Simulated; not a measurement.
## CaCu2S2: which magnetic order is lowest

Aim: find out whether CaCu2S2 carries moments, and which collinear order costs least.

Method: PBEsol with U = 6 eV on Cu d; plane-wave spin-polarised DFT, collinear, default PAW files, self-consistent single point.

### 1. Starting point

Symmetry: P-3m1, No. 164, trigonal system. Conventional cell: a = 3.940 Å, b = 3.940 Å, c = 6.523 Å, α = 90.00°, β = 90.00°, γ = 120.00°. Ca has 6 S at 2.81 Å nearest. Nearest to Cu lie 4 S at 2.41 Å. Nearest to S lie 4 Cu at 2.41 Å and 3 Ca at 2.81 Å. Farther neighbours and most contacts between anions are not listed.

### 2. Start 1: ferro ++

The first start has every moment pointing the same way.

Contents of input.yaml:

```yaml
crystal:
  lattice:
    - [3.94, 0.0, 0.0]
    - [-1.97, 3.4121400909, 0.0]
    - [0.0, 0.0, 6.523]
  atoms:
    - { symbol: Ca, position: [0.0, 0.0, 0.0] }
    - { symbol: Cu, position: [0.3333333333, 0.6666666667, 0.37649], spin: 1.0 }
    - { symbol: Cu, position: [0.6666666667, 0.3333333333, 0.62351], spin: 1.0 }
    - { symbol: S, position: [0.3333333333, 0.6666666667, 0.7463] }
    - { symbol: S, position: [0.6666666667, 0.3333333333, 0.2537] }
magnetization:
  spin_polarized: true
kpoints:
  mp_grid: { grid: [8, 8, 4] }
hamiltonian:
  xc: pbesol
  hubbard:
    sites: [{ species: Cu, l: d, u_eff: 6.0 }]
    projectors: ortho-atomic
scf:
  occupations: { method: fermi_dirac, width: 0.05 }
checkpoint:
  write: ground.run
  compress: false
  write_wavefunctions: false
  write_every: 100000
```

Run with:

```console
$ dft run input.yaml --threads 4 --pin off --max-ram 8192MiB --backend cpu --events-out ev --progress --plain --runs-dir out
```

Numbers of over 12 decimals in the logs are rounded to 6 here.

The program printed:

```text
Engine: dft, aarch64-unknown-linux-gnu
Pseudopotentials: kind: paw
Pseudopotential: Ca, paw, valence charge 10, recommended cutoff 420 eV (normal), Ca.paw
Pseudopotential: Cu, paw, valence charge 19, recommended cutoff 420 eV (normal), Cu.paw
Pseudopotential: S, paw, valence charge 6, recommended cutoff 420 eV (normal), S.paw
Functional definition: PBEsol
  exchange = pbesol_x
  correlation = pbesol_c
Crystal: 5 atoms, lattice volume = 87.694 Å³
Basis set: ecut = 420 eV, 1761 PW (Γ)
Bands: 38, of which v1, the nominal top of the filled ones, is band 30 counted from 1 (29 counted from 0)
Symmetry: 12 space group operations
Space group: P-3m1 (ITA 164), of the structure as read, at distance tolerance 4.4e-5 Å
Magnetic group: BNS 164.85 (UNI 1315), of the structure as read, at distance tolerance 4.4e-5 Å
k-points: 35 of 256
Non-local potential: Ca, projectors of the file, l = 0: 3, l = 1: 2, l = 2: 2
Non-local potential: Cu, projectors of the file, l = 0: 3, l = 1: 2, l = 2: 3, l = 3: 1
Non-local potential: S, projectors of the file, l = 0: 2, l = 1: 2, l = 2: 2
PAW form: soft (Blöchl's): semilocal exchange-correlation on the pseudo side does not see the compensation charge
PAW frozen core: Ca, regenerated for the run's functional, and the local potential with it (the file was generated under x = pbe(κ = 0.804, μ = 0.219515), c = pbe(β = 0.066725))
PAW frozen core: Cu, regenerated for the run's functional, and the local potential with it (the file was generated under x = pbe(κ = 0.804, μ = 0.219515), c = pbe(β = 0.066725))
PAW frozen core: S, regenerated for the run's functional, and the local potential with it (the file was generated under x = pbe(κ = 0.804, μ = 0.219515), c = pbe(β = 0.066725))
PAW one-centre angular grid: Ca, 110 points (default); XC on 64 Gauss nodes
PAW one-centre angular grid: Cu, 590 points (default); XC on 64 Gauss nodes
PAW one-centre angular grid: S, 110 points (default); XC on 64 Gauss nodes
Initial density: superposition of atomic densities (chi_scale 0.1, normalization cell, long waves kept (reshape's long-wave potential 0.11 eV rms))
Starting moments: Σ|m| = 2 μB on 2 of 5 sites
Initial wavefunctions: pseudopotential atomic-orbital guess
Functional: x = pbesol(κ = 0.804, μ = 0.123457), c = pbesol(β = 0.046)
SCF iter   1: F=—  HF=-16748.114429 eV  |F-HF|=—  |Δ(HF+E_count)|=         —  Δρ=1.16e-1 (↑1.16e-1 ↓3.27e-2)  dr2=2.67e1  dr2_m=2.54e0  M=0.032 μB ∫|m|=0.784 μB  β_m=0.30  ethr=3.10e-3  ⟨swp⟩=10.4  Hψ=13824  notcnv=0
preconditioner: auto → Kerker (q_TF=auto, 2.561 Å⁻¹)  [metal: Δε(μ)=0.089 eV  Ē_g=6.802 eV  σ=0.050 eV  W_gap=0.41  n_scr=22 (ndim 8)  ℏωp=23.8 eV  f_vac=0.003  D(μ)=0.45/eV (n_scr^D=2)]
spin=Collinear: Kerker preconditioning applied to the charge; magnetization (m = ρ↑ − ρ↓) channel mixes plain (no charge-response kernel on spin).
SCF iter   2: F=—  HF=-16746.178233 eV  |F-HF|=—  |Δ(HF+E_count)|=    1.94e0  Δρ=6.02e-2 (↑4.76e-2 ↓6.02e-2)  dr2=5.00e0  dr2_m=2.06e0  M=0.000 μB ∫|m|=0.309 μB  β_m=0.30  ethr=3.10e-3  ⟨swp⟩=3.0  Hψ=5987  notcnv=0  defer=64
preconditioner: auto → Resta (q_TF=auto, 2.561 Å⁻¹)  ε∞=6.6  [insulator: Δε(μ)=1.271 eV  Ē_g=10.858 eV  σ=0.050 eV  W_gap=1.00  n_scr=22 (ndim 8)  ℏωp=25.7 eV  f_vac=0.003  D(μ)=0.00/eV (n_scr^D=0)  ε∞_Penn≈6.6]
spin=Collinear: Resta preconditioning applied to the charge; magnetization (m = ρ↑ − ρ↓) channel mixes plain (no charge-response kernel on spin).
SCF iter   3: F=—  HF=-16745.481687 eV  |F-HF|=—  |Δ(HF+E_count)|=   6.97e-1  Δρ=4.52e-2 (↑4.52e-2 ↓3.17e-2)  dr2=2.50e0  dr2_m=1.10e0  M=0.000 μB ∫|m|=0.245 μB  β_m=0.30  ethr=3.10e-3  ⟨swp⟩=2.4  Hψ=4629  notcnv=0  defer=98
SCF iter   4: F=—  HF=-16745.084537 eV  |F-HF|=—  |Δ(HF+E_count)|=   3.97e-1  Δρ=2.96e-2 (↑2.96e-2 ↓2.68e-2)  dr2=2.39e-1  dr2_m=6.24e-1  M=0.000 μB ∫|m|=0.164 μB  β_m=0.30  ethr=3.10e-3  ⟨swp⟩=3.3  Hψ=4579  notcnv=0  defer=98
SCF iter   5: F=—  HF=-16745.126598 eV  |F-HF|=—  |Δ(HF+E_count)|=   4.21e-2  Δρ=2.68e-2 (↑1.54e-2 ↓2.68e-2)  dr2=1.45e-1  dr2_m=3.48e-1  M=0.000 μB ∫|m|=0.111 μB  β_m=0.30  ethr=3.98e-4  ⟨swp⟩=3.3  Hψ=4899  notcnv=0  defer=113
SCF iter   6: F=—  HF=-16745.144843 eV  |F-HF|=—  |Δ(HF+E_count)|=   1.82e-2  Δρ=1.77e-2 (↑1.28e-2 ↓1.77e-2)  dr2=2.84e-2  dr2_m=1.87e-1  M=0.000 μB ∫|m|=0.085 μB  β_m=0.30  ethr=2.42e-4  ⟨swp⟩=3.6  Hψ=4363  notcnv=0  defer=113
SCF iter   7: F=—  HF=-16745.155836 eV  |F-HF|=—  |Δ(HF+E_count)|=   1.10e-2  Δρ=1.13e-2 (↑1.11e-2 ↓1.13e-2)  dr2=2.81e-3  dr2_m=1.00e-1  M=0.000 μB ∫|m|=0.066 μB  β_m=0.30  ethr=4.73e-5  ⟨swp⟩=2.0  Hψ=3595  notcnv=0  defer=113
Mixer restart at iter 7: flushing history
spin-set hold released at iteration 7 (site moments contracting): the magnetisation degrees of freedom join the quasi-Newton model from the next iteration; the mixer history was flushed
SCF iter   8: F=—  HF=-16745.164037 eV  |F-HF|=—  |Δ(HF+E_count)|=   8.20e-3  Δρ=8.39e-3 (↑8.07e-3 ↓8.39e-3)  dr2=1.90e-3  dr2_m=5.42e-2  M=0.000 μB ∫|m|=0.051 μB  β_m=0.65  ethr=4.69e-6  ⟨swp⟩=2.0  Hψ=3578  notcnv=0  defer=113
SCF iter   9: F=—  HF=-16745.174345 eV  |F-HF|=—  |Δ(HF+E_count)|=   1.03e-2  Δρ=1.22e-3 (↑1.22e-3 ↓9.83e-4)  dr2=2.42e-3  dr2_m=1.73e-5  M=-0.000 μB ∫|m|=0.006 μB  β_m=0.53  ethr=3.16e-6  ⟨swp⟩=2.0  Hψ=4688  notcnv=0  defer=113
SCF iter  10: F=—  HF=-16745.173784 eV  |F-HF|=—  |Δ(HF+E_count)|=   5.61e-4  Δρ=1.92e-4 (↑1.92e-4 ↓1.53e-4)  dr2=1.15e-4  dr2_m=9.02e-6  M=-0.000 μB ∫|m|=0.005 μB  β_m=0.73  ethr=3.16e-6  ⟨swp⟩=2.0  Hψ=3929  notcnv=0  defer=109
SCF iter  11: F=—  HF=-16745.173834 eV  |F-HF|=—  |Δ(HF+E_count)|=   5.00e-5  Δρ=1.57e-4 (↑1.57e-4 ↓1.11e-4)  dr2=5.84e-5  dr2_m=1.45e-6  M=-0.000 μB ∫|m|=0.002 μB  β_m=0.87  ethr=1.91e-7  ⟨swp⟩=2.1  Hψ=3531  notcnv=0  defer=109
SCF iter  12: F=—  HF=-16745.173851 eV  |F-HF|=—  |Δ(HF+E_count)|=   1.71e-5  Δρ=3.22e-5 (↑3.14e-5 ↓3.22e-5)  dr2=6.49e-6  dr2_m=3.05e-8  M=-0.000 μB ∫|m|=0.000 μB  β_m=0.93  ethr=9.74e-8  ⟨swp⟩=2.0  Hψ=3665  notcnv=0  defer=109
SCF iter  13: F=—  HF=-16745.173855 eV  |F-HF|=—  |Δ(HF+E_count)|=   3.34e-6  Δρ=9.41e-6 (↑9.41e-6 ↓9.37e-6)  dr2=4.87e-7  dr2_m=1.75e-10  M=-0.000 μB ∫|m|=0.000 μB  β_m=0.84  ethr=1.08e-8  ⟨swp⟩=2.1  Hψ=3584  notcnv=0  defer=109
iter 14 did not close the SCF: its close was put off for a magnetic moment that had not settled (scf_convergence_deferred on its scf_iter line)
SCF iter  14: F=-16745.173855 eV  HF=-16745.173855 eV  |F-HF|=8.09e-9  |Δ(HF+E_count)|=   9.10e-8  Δρ=6.00e-6 (↑4.01e-6 ↓6.00e-6)  dr2=5.20e-8  dr2_m=2.14e-9  M=0.000 μB ∫|m|=0.000 μB  β_m=0.92  ethr=1.67e-10  ⟨swp⟩=1.0  Hψ=6919  notcnv=0
iter 15 did not close the SCF: its close was put off for a magnetic moment that had not settled (scf_convergence_deferred on its scf_iter line)
SCF iter  15: F=-16745.173855 eV  HF=-16745.173855 eV  |F-HF|=1.06e-10  |Δ(HF+E_count)|=   2.34e-8  Δρ=1.18e-6 (↑5.31e-7 ↓1.18e-6)  dr2=1.53e-9  dr2_m=3.99e-10  M=0.000 μB ∫|m|=0.000 μB  β_m=0.93  ethr=8.66e-11  ⟨swp⟩=1.0  Hψ=6501  notcnv=0
SCF iter  16: F=-16745.173855 eV  HF=-16745.173855 eV  |F-HF|=3.27e-11  |Δ(HF+E_count)|=  9.86e-10  Δρ=2.27e-7 (↑2.27e-7 ↓1.82e-7)  dr2=1.04e-10  dr2_m=1.04e-11  M=-0.000 μB ∫|m|=0.000 μB  ethr=2.55e-12  ⟨swp⟩=1.0  Hψ=7022  notcnv=0
SCF 1 converged in 16 iterations: F = -16745.173855 eV  dr2 = 1.04e-10
  greatest PAW one-centre occupation: 1.000 electrons in one spin orbital (limit 2), on the Cu atom at site 2 (counted from 0), in its partial waves of l = 0
WARN: the starting moments were not kept: the SCF closed with an absolute magnetisation of 5.0e-6 μB, where they sum to 2 μB in size (2 sites). That is at most 0.1 of that sum. Measured as dr2_m measures the in/out step, that magnetisation stands 2.0e-12 eV from none, at or under the dr2_threshold of 1.0e-7 eV: it is no larger than a step whose dr2_m would equal this threshold. The system may hold no moment; this SCF [...]
SCF converged after 16 iterations
Magnetization: -0.0000 μB (30.0000 up, 30.0000 down)
Absolute magnetization: 0.0000 μB (∫|ρ↑−ρ↓|, with the PAW one-centre terms)
Spin contamination: 0.0000 ħ² per cell (⟨S²⟩ above its minimum at these occupations)
Per-site moments (μB) at R_I (Å): [(1.4922059790456348e-7, 1.160378), (-6.494011388711748e-8, 0.994807), (-6.49401138836849e-8, 0.994807), (-8.728712678360524e-7, 0.994807), (-8.728712676925563e-7, 0.994807)]
Free energy (F): -16745.173855 eV
Harris-Foulkes:  -16745.173855 eV  (|F-HF|=3.27e-11)
Internal energy: -16745.173855 eV  (E = F + TS)
E sigma→0 (E₀):  -16745.173855 eV
Fermi energy:    10.042581 eV
--- Per-component energies (eV) ---
  E_band       = -1069.257355
  E_kinetic    = 1096.690981
  E_local      = -12460.777676  (includes V_loc(G=0)·N_el)
  E_nonlocal   = 935.002898
  E_hartree    = 5506.980629
  E_xc         = -504.550609
  E_vxc        = -573.883234  (∫ρ·V_xc dr)
  E_hubbard    = 0.583986  (on-site DFT+U / exact-exchange correction)
  E_vhub       = -58.241967  (the Hubbard potential's part of the band-sum identity)
  E_paw        = -5284.100083  (= ΣΔE_a)
  E_vpaw       = -1022.009643  (= ΣTr[D̂ρ^β])
  E_aug_tail   = 0.000558  (compensation charges beyond the density's cutoff)
  E_ewald      = -6035.659635
  E_core_change = 0.655097  (= ΣΔE_core)
  E_smearing   = -0.000000  (= −TS)
  E_closure    = 0.000000  (closes the sum)
  Σ components = -16745.173855   (vs F -16745.173855, Δ=0.00e0)
Occupation matrices written to <dir>
```

Elapsed: 6.5 s, on 4 threads of Arm Neoverse V1, shared host; peak memory 0.53 GiB; 23 s of CPU time.

Reading the cycles: dr2 is the Hartree energy of the density residual (eV), the measure of convergence; HF is the Harris–Foulkes estimate of the energy, which meets the free energy F at convergence.

The site moment vanishes on all atoms.

The run ends non-magnetic by the rule used here (no moment over 0.15 μB; the largest is 0.000).

### 3. Order 2, typed as antiferro +−

Opposed moments come next; the k mesh has the same density, so that energies compare.

Edit input.yaml of step 2 so:

```diff
@@ -8,3 +8,3 @@
     - { symbol: Cu, position: [0.3333333333, 0.6666666667, 0.37649], spin: 1.0 }
-    - { symbol: Cu, position: [0.6666666667, 0.3333333333, 0.62351], spin: 1.0 }
+    - { symbol: Cu, position: [0.6666666667, 0.3333333333, 0.62351], spin: -1.0 }
     - { symbol: S, position: [0.3333333333, 0.6666666667, 0.7463] }
```

The program printed:

```text
[...]
Crystal: 5 atoms, lattice volume = 87.694 Å³
Basis set: ecut = 420 eV, 1761 PW (Γ)
Bands: 38, of which v1, the nominal top of the filled ones, is band 30 counted from 1 (29 counted from 0)
Symmetry: 6 space group operations
[...]
k-points: 35 of 256 (time reversal used)
[...]
Starting moments: Σ|m| = 2 μB on 2 of 5 sites
Starting magnetic order: antiferromagnet; an inversion exchanges its spin sublattices: spin-degenerate at every k-point
[...]
SCF iter   1: F=—  HF=-16748.146747 eV  |F-HF|=—  |Δ(HF+E_count)|=         —  Δρ=8.34e-2 (↑8.34e-2 ↓8.34e-2)  dr2=2.69e1  dr2_m=2.26e0  M=-0.000 μB ∫|m|=0.610 μB  β_m=0.30  ethr=3.10e-3  ⟨swp⟩=10.3  Hψ=13800  notcnv=0
[...]
SCF iter  16: F=-16745.173855 eV  HF=-16745.173855 eV  |F-HF|=1.82e-11  |Δ(HF+E_count)|=  7.64e-11  Δρ=1.84e-7 (↑1.71e-7 ↓1.84e-7)  dr2=1.43e-10  dr2_m=4.49e-12  M=0.000 μB ∫|m|=0.000 μB  ethr=3.59e-12  ⟨swp⟩=1.0  Hψ=6813  notcnv=0
SCF 1 converged in 16 iterations: F = -16745.173855 eV  dr2 = 1.43e-10
[...]
SCF converged after 16 iterations
Magnetization: 0.0000 μB (30.0000 up, 30.0000 down)
Absolute magnetization: 0.0000 μB (∫|ρ↑−ρ↓|, with the PAW one-centre terms)
[...]
Per-site moments (μB) at R_I (Å): [(1.4488792441255153e-9, 1.160378), (-5.2319612580616644e-8, 0.994807), (5.8527997389774945e-8, 0.994807), (4.0116645152080364e-7, 0.994807), (-4.1122166415385676e-7, 0.994807)]
Free energy (F): -16745.173855 eV
[...]
Internal energy: -16745.173855 eV  (E = F + TS)
E sigma→0 (E₀):  -16745.173855 eV
Fermi energy:    10.042584 eV
[...]
Occupation matrices written to <dir>
```

Wall time 10 s (4 threads); peak memory 0.5 GiB.

The site moment vanishes on all atoms.

The run ends non-magnetic by the rule used here (no moment over 0.15 μB; the largest is 0.000).

### 4. Run 3 (antiferro q=(0,1/2,0) +−−+)

Wavevectors q are in fractions of the reciprocal vectors of the first cell as typed.

The cell is doubled to 10 atoms to hold this order.

input.yaml, the sections that differ from step 3:

```yaml
crystal:
  lattice:
    - [3.94, 0.0, 0.0]
    - [-3.94, 6.8242801818, 0.0]
    - [0.0, 0.0, 6.523]
  atoms:
    - { symbol: Ca, position: [0.0, 0.0, 0.0] }
    - { symbol: Ca, position: [0.0, 0.5, 0.0] }
    - { symbol: Cu, position: [0.3333333333, 0.3333333334, 0.37649], spin: 1.0 }
    - { symbol: Cu, position: [0.3333333333, 0.8333333333, 0.37649], spin: -1.0 }
    - { symbol: Cu, position: [0.6666666667, 0.1666666666, 0.62351], spin: -1.0 }
    - { symbol: Cu, position: [0.6666666667, 0.6666666666, 0.62351], spin: 1.0 }
    - { symbol: S, position: [0.3333333333, 0.3333333334, 0.7463] }
    - { symbol: S, position: [0.3333333333, 0.8333333333, 0.7463] }
    - { symbol: S, position: [0.6666666667, 0.1666666666, 0.2537] }
    - { symbol: S, position: [0.6666666667, 0.6666666666, 0.2537] }
kpoints:
  mp_grid: { grid: [8, 4, 4] }
# magnetization, hamiltonian, scf, checkpoint: as in step 3
```

The program printed:

```text
[...]
Crystal: 10 atoms, lattice volume = 175.388 Å³
Basis set: ecut = 420 eV, 3443 PW (Γ)
Bands: 75, of which v1, the nominal top of the filled ones, is band 60 counted from 1 (59 counted from 0)
Symmetry: 4 space group operations
[...]
k-points: 46 of 128
[...]
Starting moments: Σ|m| = 4 μB on 4 of 10 sites
[...]
Free energy (F): -33490.347709 eV
[...]
Internal energy: -33490.347709 eV  (E = F + TS)
E sigma→0 (E₀):  -33490.347709 eV
Fermi energy:    10.042584 eV
[...]
Occupation matrices written to <dir>
[key lines of the parts left out:]
SCF converged after 16 iterations
Magnetization: 0.0000 μB (60.0000 up, 60.0000 down)
```

Wall time 33 s (4 threads); peak memory 1.3 GiB; 2.1 min of CPU time.

The site moment vanishes on all atoms.

The run ends non-magnetic by the rule used here (no moment over 0.15 μB; the largest is 0.000).

### 5. Start 4: antiferro q=(0,1/2,1/2) +−−+

A self-consistent run from these starting moments shows which magnetic state they lead to.

The cell is doubled to 10 atoms to hold this order.

This run holds the same structure in another cell (c 6.523 → 7.621 Å, α 90.0 → 58.9°, β 90.0 → 105.0°).

input.yaml, the sections that differ from step 4:

```yaml
crystal:
  lattice:
    - [3.94, 0.0, 0.0]
    - [-3.94, 6.8242801818, 0.0]
    - [-1.97, 3.4121400909, 6.523]
  atoms:
    - { symbol: Ca, position: [0.0, 0.0, 0.0] }
    - { symbol: Ca, position: [0.0, 0.5, 0.0] }
    - { symbol: Cu, position: [0.3333333333, 0.1450883333, 0.37649], spin: 1.0 }
    - { symbol: Cu, position: [0.3333333333, 0.6450883333, 0.37649], spin: -1.0 }
    - { symbol: Cu, position: [0.6666666667, 0.8549116666, 0.62351], spin: -1.0 }
    - { symbol: Cu, position: [0.6666666667, 0.3549116666, 0.62351], spin: 1.0 }
    - { symbol: S, position: [0.3333333333, 0.9601833334, 0.7463] }
    - { symbol: S, position: [0.3333333333, 0.4601833333, 0.7463] }
    - { symbol: S, position: [0.6666666667, 0.0398166666, 0.2537] }
    - { symbol: S, position: [0.6666666667, 0.5398166666, 0.2537] }
kpoints:
  mp_grid: { grid: [8, 8, 8] }
# magnetization, hamiltonian, scf, checkpoint: as in step 4
```

The program printed:

```text
[...]
Crystal: 10 atoms, lattice volume = 175.388 Å³
Basis set: ecut = 420 eV, 3477 PW (Γ)
Bands: 75, of which v1, the nominal top of the filled ones, is band 60 counted from 1 (59 counted from 0)
[... 1 set-up line left out ...]
[...]
k-points: 150 of 512
[...]
Starting moments: Σ|m| = 4 μB on 4 of 10 sites
[...]
Free energy (F): -33490.348270 eV
[...]
Internal energy: -33490.348270 eV  (E = F + TS)
E sigma→0 (E₀):  -33490.348270 eV
Fermi energy:    10.066451 eV
[...]
Occupation matrices written to <dir>
[key lines of the parts left out:]
SCF converged after 16 iterations
Magnetization: 0.0000 μB (60.0000 up, 60.0000 down)
```

The job ended after 1.9 min (4 threads; peak memory 3 GiB).

The run ends non-magnetic by the rule used here (no moment over 0.15 μB; the largest is 0.000), 0.0561 meV an atom below the first run in free energy.

### 6. Summary of results

```json
{
  "lowest state found": "non-magnetic",
  "starts that kept a moment": "0 of 4"
}
```

In words: None of the 4 starts keeps a moment, so these runs find no magnetism at this level; orders in larger cells may still exist. The runs' energies spread over 0.056 meV an atom.

To bear in mind: The k meshes of the cells are not all equivalent, which blurs small differences. Only the starts of this study were tried; further patterns, canted and longer-period orders are not in the ranking. The cell is a database entry; whether it is the phase that this substance takes at low temperature was not checked, so the results belong to this structure alone.

[Logs and program files are shortened in this print: banners, set-up blocks, solver, clock and traceback lines can be left out without a mark of their own.]

[Logs are printed without paths, hosts, clocks, repeated set-up lines and the standing remarks that a program may print on its own settings, such as how far it seeks lower states.]

[Hosts, paths, dates, database ids (printed as entryN), source tags and the programs' standing remarks are cut or masked in the printed files.]

[Where a cell is said to come from a database of computed structures, the database is the Materials Project.]
